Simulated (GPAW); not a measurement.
# Li K edge and coordination

How does the coordination of the absorber show at the Li K edge?

Each spectrum comes from a core-hole supercell calculation (GPAW, LDA (with +U on some cations), full core hole (charged cell), supercells with 5.6 to 6.3 Å between holes, Gaussian full width 0.9 eV up to 4 eV, rising linearly to 3.5 eV at 25 eV). Logs are left out.

## Step 1: The absorbers

| crystal | absorber's surroundings | own zero (eV) | rising edge (eV) | first and strongest maxima up to 24 eV above its own zero, eV (height) |
| --- | --- | --- | --- | --- |
| Li2O (Fm-3m) | 4 O at 2.00 Å (tetrahedral, site symmetry -43m) | 55.2 | 55.7 | 1.7 eV (2.05), 5.0 eV (3.60), 12.4 eV (0.85) and 17.0 eV (1.05) |
| LiCuO2 (C2/m) | 4 O at 2.11 Å and 2 O at 2.12 Å (distorted octahedral, site symmetry 2/m) | 51.8 | 57.2 | 0.7 eV (0.21), 6.5 eV (2.03) and 8.5 eV (3.88) |

The rising edge is the photon energy at which the scaled intensity first reaches 0.6 (total-energy differences plus the lowest empty eigenvalue of the charged cell, less 3.3 eV, the free-atom term for the hole's spin; none where the hole was spin-polarised); it carries a common error. In the free atom LDA prices this hole about 1 eV below PBE, which is itself good to a few eV.

## Step 2: The spectra

Energy from 51.8 eV, the lowest zero; each curve has a mean of 1 over its first 20 eV:

```csv
E (eV),Li2O,LiCuO2
-2.00,0.00,0.00
-1.25,0.00,0.00
-0.50,0.00,0.01
0.25,0.00,0.15
1.00,0.00,0.18
1.75,0.00,0.02
2.50,0.00,0.00
3.25,0.13,0.00
4.00,0.73,0.01
4.75,1.72,0.15
5.50,1.82,0.85
6.25,0.69,1.94
7.00,0.44,1.88
7.75,1.86,2.74
8.50,3.58,3.88
9.25,2.28,2.95
10.00,1.24,2.05
10.75,0.83,1.82
11.50,0.50,1.32
12.25,0.38,0.89
13.00,0.31,0.80
13.75,0.40,0.81
14.50,0.59,0.76
15.25,0.79,0.71
16.00,0.85,0.68
16.75,0.76,0.59
17.50,0.64,0.45
18.25,0.64,0.35
19.00,0.78,0.32
19.75,0.97,0.33
20.50,1.05,0.35
21.25,0.97,0.37
22.00,0.81,0.39
22.75,0.66,0.39
23.50,0.54,0.40
24.25,0.43,0.40
25.00,0.35,0.41
25.75,0.29,0.41
26.50,0.25,0.40
27.25,0.25,0.40
28.00,0.25,0.40
28.75,0.25,0.42
29.50,0.24,0.43
30.25,0.22,0.44
31.00,0.21,0.44
31.75,0.20,0.43
```

## Step 3: Reading

After the best relative shift (up to 4 eV allowed) the shapes differ by 50 % r.m.s. (of the curve's own r.m.s. level). Between 0 and 20 eV on the axis shown, they part most near 5.0 eV, where Li2O (Fm-3m) is higher by 1.7. The rising edges span 1.5 eV, lowest for Li2O (Fm-3m). The higher edge belongs to the site with more neighbours (6 against 4). A K edge sees empty p states on the absorber.

The hole lies in one spin channel, while the script sums the empty states of both and takes the lower zero; where the two channels are split, this blurs and shifts the curve. The starting moments shrank to 0.00 μB or less, so this is hardly a magnetic state. Lifetime broadening is put in by hand, and intensities beyond about 20 eV depend on it. Meshes are coarse enough for small ripples in Li2O (Fm-3m) and LiCuO2 (C2/m). All cells keep the holes under 6.5 Å apart, so shapes are probably not fully converged. The structures are entries of the Crystallography Open Database and the Materials Project (computed), used as given.

Measured cost of this study's runs, whether or not they are used above (GPAW, cutoff 500 eV), on shared hosts:

| run | level | formula | atoms | k-mesh | spectrum's k-mesh | empty bands | core hole | hardware | runs | wall time |
| --- | --- | --- | --- | --- | --- | --- | --- | --- | --- | --- |
| SCF | LDA+U, spin-polarised | LiCuO2 | 8 | 3×7×7 | – | – | – | 4 MPI ranks of Arm Neoverse V2 | 1 | 56 s |
| SCF | LDA+U, spin-polarised | LiCuO2 | 24 | 2×2×2 | – | – | – | 4 MPI ranks of Arm Neoverse V2 | 1 | 85 s |
| core-level spectrum | LDA+U, spin-polarised | LiCuO2 | 24 | 2×2×2 | 3×3×3 | 135 | FCH | 4 MPI ranks of Arm Neoverse V2 | 1 | 6.3 min |
| SCF | LDA | Li2O | 3 | 9×9×9 | – | – | – | 4 MPI ranks of Arm Neoverse V1 | 1 | 3.8 s |
| SCF | LDA | Li2O | 18 | 4×3×4 | – | – | – | 4 MPI ranks of Arm Neoverse V1 | 5 | 17 to 24 s each |
| core-level spectrum | LDA | Li2O | 18 | 4×3×4 | 5×5×5 | 90 | FCH | 4 MPI ranks of Arm Neoverse V1 | 1 | 93 s |

[Logs are printed without paths, hosts, clocks, repeated set-up lines and the standing remarks that a program may print on its own settings, such as how far it seeks lower states.]

[Hosts, paths, dates, database ids (printed as entryN), source tags and the programs' standing remarks are cut or masked in the printed files.]
